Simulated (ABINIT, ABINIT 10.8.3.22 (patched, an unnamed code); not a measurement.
# A GW chain in ABINIT: BeSe (F-43m)

Aim: the G0W0 gap of BeSe (F-43m) on PBE, step by step.

Program: ABINIT 10.8.3.22 (patched build). Level of theory: PBE and many-body steps on it, plane waves. Results are calculated unless marked as measured.

The database entry behind the starting cell differs from later determinations by our own check (about 1.3 % short), so it need not match the best structure at ambient conditions.

**1. The structure**

Symmetry: F-43m, No. 216, cubic system. Conventional cell: a = 5.070 Å, b = 5.070 Å, c = 5.070 Å, α = 90.00°, β = 90.00°, γ = 90.00°. Nearest to Be lie 4 Se at 2.20 Å. Se has 4 Be at 2.20 Å nearest. Farther neighbours and most contacts between anions are not listed.

As a file:

```cif
data_structure
_symmetry_space_group_name_H-M 'F-43m'
_symmetry_Int_Tables_number 216
_cell_length_a 5.0700
_cell_length_b 5.0700
_cell_length_c 5.0700
_cell_angle_alpha 90.000
_cell_angle_beta 90.000
_cell_angle_gamma 90.000
_cell_volume 130.32
loop_
_atom_site_label
_atom_site_type_symbol
_atom_site_symmetry_multiplicity
_atom_site_Wyckoff_symbol
_atom_site_fract_x
_atom_site_fract_y
_atom_site_fract_z
_atom_site_occupancy
Be1 Be 4 a 0.00000 0.00000 0.00000 1
Se1 Se 4 d 0.25000 0.25000 0.75000 1
```

The cell and positions come from the Crystallography Open Database and are kept as given unless a step says otherwise.

**2. Ground state**

This step: ABINIT 10.8.3.22 (patched build); DFT, PBE, plane waves, norm-conserving pseudopotentials.

The ground-state density comes first.

run.abi

```
acell 3*1.0 Angstrom
rprim 
  -0.000000000000 2.535000000000 2.535000000000
  2.535000000000 0.000000000000 2.535000000000
  2.535000000000 2.535000000000 -0.000000000000
ntypat 2
znucl 4 34
natom 2
typat 1 2
xred 
  0.000000000000 0.000000000000 0.000000000000
  0.250000000000 0.250000000000 0.250000000000
pp_dirpath "pseudos"
pseudos "Be.upf, Se.upf"
ecut 39
ngkpt 8 8 8
nshiftk 1
shiftk 0 0 0
kptopt 1
chksymbreak 0
nband 15
occopt 1
tolvrs 1e-10
nstep 60
prtwf 0
optforces 0
optstress 0
indata_prefix "in"
outdata_prefix "out"
tmpdata_prefix "tmp"
```

The run is started by

```sh
> abinit run.abi > log
```

Numbers of over 12 decimals in the logs are rounded to 6 here.

What it wrote:

```text
.Version 10.8.3.22 of ABINIT. v10.8.2 released Aug 2026.

 Symmetries : space group F-4 3 m (#216); Bravais cF (face-center cubic)
================================================================================
 Values of the parameters that define the memory need of the present run
     intxc =       0    ionmov =       0      iscf =       7    lmnmax =       6
     lnmax =       6     mgfft =      40  mpssoang =       3    mqgrid =    3001
     natom =       2  nloc_mem =       1    nspden =       1   nspinor =       1
    nsppol =       1      nsym =      24    n1xccc =    2501    ntypat =       2
    occopt =       1   xclevel =       2
-    mband =          15        mffmem =           1         mkmem =          29
       mpw =        2593          nfft =       64000          nkpt =          29
================================================================================
  Rough estimation (10% accuracy) of disk space for files :
================================================================================

--------------------------------------------------------------------------------
------------- Echo of variables that govern the present computation ------------
--------------------------------------------------------------------------------
 -outvars: echo values of preprocessed input variables --------
            acell      1.8897261259E+00  1.8897261259E+00  1.8897261259E+00 Bohr

      chksymbreak           0
             ecut      3.90000000E+01 Hartree
-          fftalg         112

              ixc     -101130
              kpt      0.00000000E+00  0.00000000E+00  0.00000000E+00
                       1.25000000E-01  0.00000000E+00  0.00000000E+00
                       2.50000000E-01  0.00000000E+00  0.00000000E+00
                       3.75000000E-01  0.00000000E+00  0.00000000E+00
                       5.00000000E-01  0.00000000E+00  0.00000000E+00
                       1.25000000E-01  1.25000000E-01  0.00000000E+00
                       2.50000000E-01  1.25000000E-01  0.00000000E+00
                       3.75000000E-01  1.25000000E-01  0.00000000E+00
                       5.00000000E-01  1.25000000E-01  0.00000000E+00
   [... 18 further rows ...]
                      -3.75000000E-01  5.00000000E-01  1.25000000E-01
                      -2.50000000E-01  5.00000000E-01  2.50000000E-01
         kptrlatt        8    0    0      0    8    0      0    0    8
          kptrlen      5.41978197E+01
P           mkmem          29
            natom           2
            nband          15
            ngfft          40      40      40
             nkpt          29
            nstep          60
             nsym          24
           ntypat           2
              occ      2.000000  2.000000  2.000000  2.000000  2.000000  2.000000
                       2.000000  2.000000  2.000000  2.000000  0.000000  0.000000
[...]
optforces           0
        optstress           0
            prtwf           0
            rprim     -0.0000000000E+00  2.5350000000E+00  2.5350000000E+00
[...]
spgroup         216

           tolvrs      1.00000000E-10

             xred      0.0000000000E+00  0.0000000000E+00  0.0000000000E+00
[...]
znucl        4.00000   34.00000

================================================================================

 chkinp: Checking input parameters for consistency.

================================================================================
== DATASET  1 ==================================================================
-   mpi_nproc: 1, omp_nthreads: -1 (-1 if OMP is not activated)

--- !DatasetInfo
iteration_state: {dtset: 1, }
dimensions: {natom: 2, nkpt: 29, mband: 15, nsppol: 1, nspinor: 1, nspden: 1, mpw: 2593, }
cutoff_energies: {ecut:  39.0, pawecutdg:  -1.0, }
electrons: {nelect:   2.00000000E+01, charge:   0.00000000E+00, occopt:   1.00000000E+00, tsmear:   1.00000000E-02, }

 Real(R)+Recip(G) space primitive vectors, cartesian coordinates (Bohr,Bohr^-1):
 R(1)=  0.0000000  4.7904557  4.7904557  G(1)= -0.1043742  0.1043742  0.1043742
 R(2)=  4.7904557  0.0000000  4.7904557  G(2)=  0.1043742 -0.1043742  0.1043742
 R(3)=  4.7904557  4.7904557  0.0000000  G(3)=  0.1043742  0.1043742 -0.1043742
 Unit cell volume ucvol=  2.1986722E+02 bohr^3
 Angles (23,13,12)=  6.00000000E+01  6.00000000E+01  6.00000000E+01 degrees

 getcut: wavevector=  0.0000  0.0000  0.0000  ngfft=  40  40  40
         ecut(hartree)=     39.000   => boxcut(ratio)=   2.10025

--- Pseudopotential description ------------------------------------------------
- Be Generated using ONCVPSP code by D. R. Hamann
-  4.00000   4.00000  171031                  znucl, zion, pspdat
12 -101130 1 -1 1358                          pspcod,pspxc,lmax,lloc,mmax
     nproj     2     2     0
  pspatm : epsatm=    3.09777737
         --- l  ekb(1:nproj) -->
[...]
pspatm: atomic psp has been read  and splines computed

- Se Generated using ONCVPSP code by D. R. Hamann
- 34.00000  16.00000  171031                  znucl, zion, pspdat
12 -101130 2 -1 1214                          pspcod,pspxc,lmax,lloc,mmax
     nproj     2     2     2
  pspatm : epsatm=   29.53331881
         --- l  ekb(1:nproj) -->
[...]
2   -9.256960   -3.748206
 pspatm: atomic psp has been read  and splines computed

   6.52621923E+02                                ecore*ucvol(ha*bohr**3)
--------------------------------------------------------------------------------

_setup2: Arith. and geom. avg. npw (full set) are    2557.592    2557.566

================================================================================

--- !BeginCycle
iteration_state: {dtset: 1, }
solver: {iscf: 7, nstep: 60, nline: 4, wfoptalg: 0, }
tolerances: {tolvrs: 1.00E-10, }

     iter   Etot(hartree)      deltaE(h)  residm     vres2
 ETOT  1  -135.04807129384    -1.350E+02 1.634E+00 1.475E+01
 ETOT  2  -135.24819353415    -2.001E-01 2.658E-02 8.044E-01
 ETOT  3  -135.24826279261    -6.926E-05 2.795E-03 4.062E-02
 ETOT  4  -135.24826766623    -4.874E-06 1.796E-03 1.917E-03
 ETOT  5  -135.24826775249    -8.626E-08 6.878E-04 1.739E-04
 ETOT  6  -135.24826775883    -6.341E-09 3.722E-04 1.088E-05
 ETOT  7  -135.24826775924    -4.121E-10 1.113E-04 4.132E-07
 ETOT  8  -135.24826775927    -2.626E-11 1.184E-04 1.078E-08
 ETOT  9  -135.24826775927    -2.984E-12 7.989E-05 3.681E-10
 ETOT 10  -135.24826775927    -3.951E-12 9.624E-05 2.623E-12

 At SCF step   10       vres2   =  2.62E-12 < tolvrs=  1.00E-10 =>converged.

--- !ResultsGS
iteration_state: {dtset: 1, }
comment   : Summary of ground state results
lattice_vectors:
- [ -0.0000000,   4.7904557,   4.7904557, ]
- [  4.7904557,   0.0000000,   4.7904557, ]
- [  4.7904557,   4.7904557,  -0.0000000, ]
lattice_lengths: [   6.77473,    6.77473,    6.77473, ]
lattice_angles: [ 60.000,  60.000,  60.000, ] # degrees, (23, 13, 12)
lattice_volume:   2.1986722E+02
convergence: {deltae: -3.951E-12, res2:  2.623E-12, residm:  9.624E-05, diffor:  0.000E+00, }
etotal    :  -1.35248268E+02
entropy   :   0.00000000E+00
fermie    :   1.50479121E-01
cartesian_stress_tensor: null
pressure_GPa: null
xred      :
- [  0.0000E+00,   0.0000E+00,   0.0000E+00, Be]
- [  2.5000E-01,   2.5000E-01,   2.5000E-01, Se]
cartesian_forces: null
force_length_stats: {min: null, max: null, mean: null, }

 Integrated electronic density in atomic spheres:
 ------------------------------------------------
 Atom  Sphere_radius  Integrated_density
    1        2.00000          3.16750591
    2        2.00000         13.38085733
================================================================================

 ----iterations are completed or convergence reached----

 Mean square residual over all n,k,spin=   35.464E-08; max=  96.241E-06
 reduced coordinates (array xred) for    2 atoms
       0.000000000000      0.000000000000      0.000000000000
       0.250000000000      0.250000000000      0.250000000000
 rms dE/dt=  0.0000E+00; max dE/dt=  0.0000E+00; dE/dt below (all hartree)
    1       0.000000000000      0.000000000000      0.000000000000
    2       0.000000000000      0.000000000000      0.000000000000

 cartesian coordinates (angstrom) at end:
    1      0.000000     0.000000     0.000000
    2      1.267500     1.267500     1.267500
 length scales=  1.889726125908  1.889726125908  1.889726125908 bohr
              =  1.000000000000  1.000000000000  1.000000000000 angstroms
 prteigrs : about to open file out_EIG
 Fermi (or HOMO) energy (hartree) =   0.15048   Average Vxc (hartree)=  -0.37764
 Eigenvalues (hartree) for nkpt=  29  k points:
 kpt#   1, nband= 15, wtk=  0.00195, kpt=  0.0000  0.0000  0.0000 (reduced coord)
  -3.50874   -1.57109   -1.57109   -1.57109   -1.57081   -1.57081   -0.36727    0.15048
   0.15048    0.15048    0.32313    0.33511    0.33511    0.33511    0.60338
 prteigrs : prtvol=0 or 1, do not print more k-points.

--- !EnergyTerms
iteration_state     : {dtset: 1, }
comment             : Components of total free energy in Hartree
kinetic             :  8.70941974491426E+01
hartree             :  3.81706344595113E+01
xc                  : -2.66864368063640E+01
Ewald energy        : -7.04385117318806E+01
psp_core            :  2.96825474169109E+00
local_psp           : -1.04454119488970E+02
non_local_psp       : -6.19022863824047E+01
total_energy        : -1.35248267759275E+02
total_energy_eV     : -3.68029285309748E+03
band_energy         : -2.31190820269791E+01

== END DATASET(S) ==============================================================
================================================================================

 -outvars: echo values of variables after computation  --------
           etotal     -1.3524826776E+02
            nband          15
             nkpt          29
          spgroup         216
 [... the other variables as echoed above ...]

 Calculation completed.
```

The job ended after 34 s (1 MPI rank of Arm Neoverse V1, shared host; peak memory 0.08 GiB).

Numbers from this step:

| Property | Result |
| --- | --- |
| total energy | -3680.2929 eV |
| gap | 2.536 eV |
| k of the valence top | 0, 0, 0 |
| k of the conduction bottom | 0.5, 0.5, 0 |
| least direct gap | 4.698 eV |

The gap is indirect, with the least direct gap 2.16 eV higher.

(Continued in part 2 of 3.)

[Paths, hosts, dates, memory and timing lines, banners, echoed tables and standing remarks are left out of the program output.]

[Logs are printed without paths, hosts, clocks, repeated set-up lines and the standing remarks that a program may print on its own settings, such as how far it seeks lower states.]

[Runs of the session that timed out or met a known fault of the program may be left out.]

[Hosts, paths, dates, database ids (printed as entryN), source tags and the programs' standing remarks are cut or masked in the printed files.]

[G0W0 gaps are taken among the corrected bands and points alone; a level outside them can change the order at an edge.]

[Where the unnamed code stands beside ABINIT at settings called matched, ABINIT's density can come from a denser mesh and the files from another edition; pairs whose starting gaps differed by over 0.03 eV were left out, so agreement reads better than it is.]
